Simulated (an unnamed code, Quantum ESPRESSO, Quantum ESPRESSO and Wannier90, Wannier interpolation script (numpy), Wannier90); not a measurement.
## CaCd: spin Hall conductivity from Wannier functions

How well does CaCd turn a charge current into a spin current?

Calculated with Quantum ESPRESSO and Wannier90; PBE, plane waves, spinors with spin–orbit coupling; Wannier interpolation.

Most raw output is cut from this account.

## Step 1: Starting point

The structure is cubic, space group Pm-3m (No. 221). Conventional cell: a = 3.809 Å, b = 3.809 Å, c = 3.809 Å, α = 90.00°, β = 90.00°, γ = 90.00°. Nearest to Ca lie 8 Cd at 3.30 Å. Nearest to Cd lie 8 Ca at 3.30 Å. Farther neighbours are not listed.

The cell is taken from the Materials Project. The cell comes from a database of computed structures and need not be a phase that has been made.

## Step 2: SCF on spinors

Without spin–orbit coupling the spin Hall conductivity of a non-magnetic crystal vanishes, so the run uses two-component states. It also sets the energy scale for the windows of the Wannier step.

Contents of scf.in:

```
&control
  calculation = 'scf', prefix = 'w', outdir = './tmp', pseudo_dir = './pseudo'
/
&system
  ibrav = 0, nat = 2, ntyp = 2
  ecutwfc = 87
  occupations = 'smearing', smearing = 'fd', degauss = 0.003675
  nbnd = 55
  noncolin = .true., lspinorb = .true.
/
&electrons
  conv_thr = 1e-09, mixing_beta = 0.4, mixing_mode = 'plain', electron_maxstep = 100
/
CELL_PARAMETERS angstrom
 3.80926031 0.00000000 0.00000000
 0.00000000 3.80926031 0.00000000
 0.00000000 0.00000000 3.80926031
ATOMIC_SPECIES
 Ca 1.0 Ca.upf
 Cd 1.0 Cd.upf
ATOMIC_POSITIONS crystal
 Ca 0.00000000 0.00000000 0.00000000
 Cd 0.50000000 0.50000000 0.50000000
K_POINTS automatic
 6 6 6 0 0 0
```

Started as:

```
> OMP_NUM_THREADS=1 mpirun -n 2 pw.x -nk 2 -in scf.in > scf.out
```

Wall time 90 s (2 MPI ranks of Arm Neoverse V2, shared host); 3 min of CPU time.

This step gave:

```yaml
fermi_energy: 9.581 eV
```

The run, held to time reversal, converged; its Fermi energy lies at 9.58 eV on this program's zero.

## Step 3: Reference path

A path that lies mostly off the mesh serves as the test of the interpolation.

Contents of bands.in:

```
&control
  calculation = 'bands', prefix = 'w', outdir = './tmp', pseudo_dir = './pseudo', verbosity = 'low'
/
&system
  ibrav = 0, nat = 2, ntyp = 2
  ecutwfc = 87
  occupations = 'smearing', smearing = 'fd', degauss = 0.003675
  nbnd = 55
  noncolin = .true., lspinorb = .true.
/
&electrons
  conv_thr = 1e-09, mixing_beta = 0.4, mixing_mode = 'plain', electron_maxstep = 100, diago_full_acc = .true.
/
CELL_PARAMETERS angstrom
 3.80926031 0.00000000 0.00000000
 0.00000000 3.80926031 0.00000000
 0.00000000 0.00000000 3.80926031
ATOMIC_SPECIES
 Ca 1.0 Ca.upf
 Cd 1.0 Cd.upf
ATOMIC_POSITIONS crystal
 Ca 0.00000000 0.00000000 0.00000000
 Cd 0.50000000 0.50000000 0.50000000
K_POINTS crystal_b
6
 0.00000000 0.00000000 0.00000000 10
 0.00000000 0.50000000 0.00000000 10
 0.50000000 0.50000000 0.00000000 10
 0.00000000 0.00000000 0.00000000 10
 0.50000000 0.50000000 0.50000000 10
 0.00000000 0.50000000 0.00000000 10
```

Started as:

```
> OMP_NUM_THREADS=1 mpirun -n 2 pw.x -nk 2 -in bands.in > bands.out
```

Elapsed: 3.8 min, on 2 MPI ranks.

## Step 4: Non-self-consistent run

This interface needs every point of a uniform mesh, without symmetry, and many empty states for the outer window.

Contents of nscf.in:

```
&control
  calculation = 'nscf', prefix = 'w', outdir = './tmp', pseudo_dir = './pseudo', verbosity = 'low'
/
&system
  ibrav = 0, nat = 2, ntyp = 2
  ecutwfc = 87
  occupations = 'smearing', smearing = 'fd', degauss = 0.003675
  nbnd = 90
  noncolin = .true., lspinorb = .true.
  nosym = .true., noinv = .true.
/
&electrons
  conv_thr = 1e-09, mixing_beta = 0.4, mixing_mode = 'plain', electron_maxstep = 100, diago_full_acc = .true.
/
CELL_PARAMETERS angstrom
 3.80926031 0.00000000 0.00000000
 0.00000000 3.80926031 0.00000000
 0.00000000 0.00000000 3.80926031
ATOMIC_SPECIES
 Ca 1.0 Ca.upf
 Cd 1.0 Cd.upf
ATOMIC_POSITIONS crystal
 Ca 0.00000000 0.00000000 0.00000000
 Cd 0.50000000 0.50000000 0.50000000
K_POINTS crystal
64
 0.0000000000 0.0000000000 0.0000000000 0.01562500
 0.0000000000 0.0000000000 0.2500000000 0.01562500
 0.0000000000 0.0000000000 0.5000000000 0.01562500
 ... (the rest of the uniform mesh)
```

Started as:

```
> OMP_NUM_THREADS=1 mpirun -n 2 pw.x -nk 2 -in nscf.in > nscf.out
```

It took 8.9 min on 2 MPI ranks; 18 min of CPU time.

## Step 5: The interface to Wannier90

Overlaps between neighbouring points give spreads and the position operator; the spin matrices serve the spin current.

Contents of pw2wan.in:

```
&inputpp
  outdir = './tmp', prefix = 'w', seedname = 'w'
  write_mmn = .true., write_amn = .true., write_spn = .true., spn_formatted = .true.
/
```

Started as:

```
> OMP_NUM_THREADS=1 mpirun -n 2 pw2wannier90.x -in pw2wan.in > pw2wannier90.out
```

It took 73 s on 2 MPI ranks; 2.4 min of CPU time.

## Step 6: Subspace and localisation

Wannier90 first disentangles the subspace, then fixes the gauge.

Contents of w.win:

```
num_wann = 36
num_bands = 74
exclude_bands = 1-16
dis_win_max = 37.52
dis_froz_max = 12.58
dis_num_iter = 200
dis_conv_tol = 1e-7
dis_mix_ratio = 0.8
num_iter = 200
conv_tol = 1e-6
conv_window = 4
num_print_cycles = 50
guiding_centres = true
spinors = true
spn_formatted = true
write_u_matrices = true
begin projections
f=0.000000,0.000000,0.000000:s;p;d
f=0.500000,0.500000,0.500000:s;p;d
end projections
begin unit_cell_cart
ang
 3.80926031 0.00000000 0.00000000
 0.00000000 3.80926031 0.00000000
 0.00000000 0.00000000 3.80926031
end unit_cell_cart
begin atoms_frac
Ca 0.00000000 0.00000000 0.00000000
Cd 0.50000000 0.50000000 0.50000000
end atoms_frac
mp_grid = 4 4 4
begin kpoints
 0.0000000000 0.0000000000 0.0000000000
 0.0000000000 0.0000000000 0.2500000000
 0.0000000000 0.0000000000 0.5000000000
 ... (the rest of the uniform mesh)
end kpoints
```

Started as:

```
> OMP_NUM_THREADS=1 mpirun -n 2 wannier90.x w > wannier90.out
```

Read from the output:

```yaml
gauge_invariant_spread: 35.13 Å²
diagonal_spread: 0.003739 Å²
off_diagonal_spread: 8.948 Å²
total_spread: 44.08 Å²
```

## Step 7: Check of the interpolation

Before any sum the model is held against the path.

Contents of w.win:

```
(the same file with)
geninterp = true
```

Started as:

```
> OMP_NUM_THREADS=1 postw90.x w > geninterp.out
```

Wannier model against the run's bands. Electronic bands along the path, in eV, zero at the Fermi level; # counts the bands kept:

```
  point     #1     #2     #3     #4     #5     #6    #7    #8
      Γ  -6.23  -6.23   1.53   1.53   1.53   1.53  4.28  4.28
halfway  -5.50  -5.50  -0.07  -0.07   1.66   1.66  2.81  2.81
      X  -3.88  -3.88  -2.65  -2.65   1.79   1.79  2.29  2.29
halfway  -3.50  -3.50  -1.83  -1.83   1.10   1.10  1.97  1.97
      M  -2.80  -2.80  -0.47  -0.47  -0.34  -0.34  1.22  1.22
halfway  -4.84  -4.84   0.28   0.28   0.45   0.45  2.33  2.33
      Γ  -6.23  -6.23   1.53   1.53   1.53   1.53  4.28  4.28
halfway  -4.25  -4.25   0.52   0.52   0.63   0.63  1.46  1.46
      R  -0.69  -0.69  -0.49  -0.49  -0.49  -0.49  0.05  0.05
halfway  -3.07  -3.07  -1.25  -1.25   0.70   0.70  2.53  2.53
      X  -3.88  -3.88  -2.65  -2.65   1.79   1.79  2.29  2.29
```

The same for DFT:

```
point     #1     #2     #3     #4     #5     #6    #7    #8
    Γ  -6.23  -6.23   1.53   1.53   1.53   1.53  4.07  4.07
    X  -3.88  -3.88  -2.65  -2.65   1.79   1.79  2.29  2.29
    M  -2.80  -2.80  -0.47  -0.47  -0.34  -0.34  1.22  1.22
    Γ  -6.23  -6.23   1.53   1.53   1.53   1.53  4.07  4.07
    R  -0.69  -0.69  -0.49  -0.49  -0.49  -0.49  0.05  0.05
    X  -3.88  -3.88  -2.65  -2.65   1.79   1.79  2.29  2.29
```

Numbers from this step:

| Item | Value |
| --- | --- |
| miss along the path near the Fermi energy, r.m.s. | 0.0157 eV |
| miss along the path near the Fermi energy, largest | 0.057 eV |

## Step 8: Berry-phase sums

The spin Berry curvature peaks sharply where spin–orbit coupling splits states near the Fermi energy, so the sum is repeated on finer meshes, and a temperature smooths the occupation step.

A script takes Wannier90's subspace and gauge as they are, with no iterations of its own, and reads the exact spin matrices. Pairs of states closer than 0.02 eV are damped in the spin and orbital sums (the key broadening serves the optics alone). Meshes are rounded to multiples of the Wannier mesh, and the results are averaged over the point group, which imposes its zeros and equalities. 

Contents of berry.in:

```
seed = w
model = wannier90
reduce_mesh = true
fermi_energy = 9.58128
temperature = 100
threads = 2
electrons = 14
meshes = 24 24 24  56 56 56  84 84 84
outer_window = 0.43 37.52
frozen_window = 0.43 12.58
broadening = 0.05
```

Started as:

```
> python berry.py berry.in
```

The job ended after 57 s (2 threads; peak memory 0.35 GiB).

Counting electrons on the dense mesh moves the Fermi energy by -25 meV from the typed one; the mesh and smearing of the self-consistent run and the miss of the model all enter. All sums of the script use the moved value.

The model follows the run's bands within 1.5 eV of the Fermi energy to 16 meV r.m.s. and 57 meV at worst, inside the 50 and 400 meV that were set as limits.

On the meshes from coarse to fine the spin Hall component z:xy at 100 K reads 111, 118 and 111 (hbar/e) S/cm. The last step changes it by about 7 %.

T = 100 K, mesh [84, 84, 84]. Table of spin Hall conductivity, z:xy = x:yz = y:zx by shift of the Fermi energy, zero at the neutral filling:

shift of the Fermi energy (eV), spin Hall conductivity, z:xy = x:yz = y:zx ((hbar/e) S/cm) and a bar from the least value:
```
    -1.50         10 ###################
    -1.40         12 ###################
    -1.35         13 ###################
    -1.25         15 ###################
    -1.20         16 ###################
    -1.10         18 ###################
    -1.00         20 ####################
    -0.95         22 ####################
    -0.85         26 ####################
    -0.75         35 #####################
    -0.70         41 #####################
    -0.60         30 ####################
    -0.55         39 #####################
    -0.45       -176 ####
    -0.35       -230 
    -0.30        -84 ############
    -0.20         64 #######################
    -0.10         98 ##########################
    -0.05        102 ##########################
     0.00        111 ###########################
     0.05        113 ###########################
     0.10        117 ###########################
     0.20        127 ############################
     0.30        133 ############################
     0.35        138 #############################
     0.45        148 ##############################
     0.55        152 ##############################
     0.60        144 #############################
     0.70        105 ##########################
     0.75         66 #######################
     0.85         15 ###################
     0.95        -16 #################
     1.00        -26 ################
     1.10        -45 ###############
     1.20        -54 ##############
     1.25        -55 ##############
     1.35        -52 ##############
     1.40        -46 ##############
     1.50        -31 ################
```

## Step 9: Spin Hall conductivity by postw90

postw90 gives one component by its own formula, as a check of size and sign.

Contents of w.win:

```
(the same file with)
berry = true
berry_task = shc
shc_method = qiao
berry_kmesh = 12 12 12
shc_alpha = 1
shc_beta = 2
shc_gamma = 3
kubo_adpt_smr = false
kubo_smr_fixed_en_width = 0.1
fermi_energy_min = 8.5813
fermi_energy_max = 10.5813
fermi_energy_step = 0.1
```

Started as:

```
> OMP_NUM_THREADS=1 mpirun -n 2 postw90.x w > shc.out
```

T = 0 K, mesh [12, 12, 12]. Table of spin Hall conductivity, z:xy by shift of the Fermi energy, zero at the Fermi energy typed for the model:

```
shift of the Fermi energy (eV)  spin Hall conductivity, z:xy ((hbar/e) S/cm)
                        -1.000                                          22.3
                        -0.900                                          21.3
                        -0.800                                          21.7
                        -0.700                                            15
                        -0.600                                           8.1
                        -0.500                                         -17.6
                        -0.400                                         -31.3
                        -0.300                                          14.6
                        -0.200                                            12
                        -0.100                                           222
                         0.000                                           232
                         0.100                                           216
                         0.200                                           7.5
                         0.300                                           162
                         0.400                                           720
                         0.500                                           566
                         0.600                                          -220
                         0.700                                         -13.9
                         0.800                                         -17.7
                         0.900                                         -17.5
                         1.000                                          -236
```

The scan is centred on the Fermi energy typed for the model. At zero temperature and on this coarse mesh it is a rough check: at zero shift it gives 232, and the dense sum at 100 K gave 111 for this component, at a Fermi energy moved by -25 meV. The two also damp close pairs of states differently (0.1 and 0.02 eV), which matters where spin–orbit splittings are that small.

## Step 10: A check by hand

The volume an atom is 27.64 Å³, and its cube root, d = 3.02 Å, serves as a length scale. One conductance quantum over that length gives (e²/h)/d = 3.874×10⁻⁵ S / 3.02×10⁻⁸ cm = 1283 S/cm. The computed 111 (ħ/e) × S/cm is 0.09 of that. For a sample with a resistivity of 50 μΩ cm (σ = 2×10⁴ S/cm, a value assumed for the example) the spin Hall angle, θ = (2e/ħ) σ_s/σ, would be 2 × 111/20000 = 1.1 %; authors who leave out the factor 2 quote half of that.

## Step 11: What came out

```json
{
  "spin Hall conductivity z:xy (spin:current,field) at 100 K": "111 (hbar/e) S/cm",
  "orbital Hall conductivity z:xy at 100 K, atom-centred L of all projected shells": "964 (hbar/e) S/cm",
  "Wannier functions": "36, miss along the path 16 meV r.m.s. near the Fermi energy"
}
```

In words: The spin Hall conductivity z:xy is 111 (hbar/e) S/cm. Within ±1.0 eV this spin Hall component is largest in size, about -234, with the Fermi energy shifted by -0.40 eV, and it changes sign in that range; away from zero shift the mesh wasn't checked. Only the intrinsic part is computed; wherever there are carriers, scattering adds side-jump and skew parts of either sign. The cell comes from a database of computed structures and need not be a phase that has been made.

[Logs and program files are shortened in this print: banners, set-up blocks, solver, clock and traceback lines can be left out without a mark of their own.]

[Logs are printed without paths, hosts, clocks, repeated set-up lines and the standing remarks that a program may print on its own settings, such as how far it seeks lower states.]

[Hosts, paths, dates, database ids (printed as entryN), source tags and the programs' standing remarks are cut or masked in the printed files.]

[Where a cell is said to come from a database of computed structures, the database is the Materials Project.]

[Lattice constants of own cells that a recipe calls measured were typed without a cited source.]

[This study's Quantum ESPRESSO runs used version 7.5.]
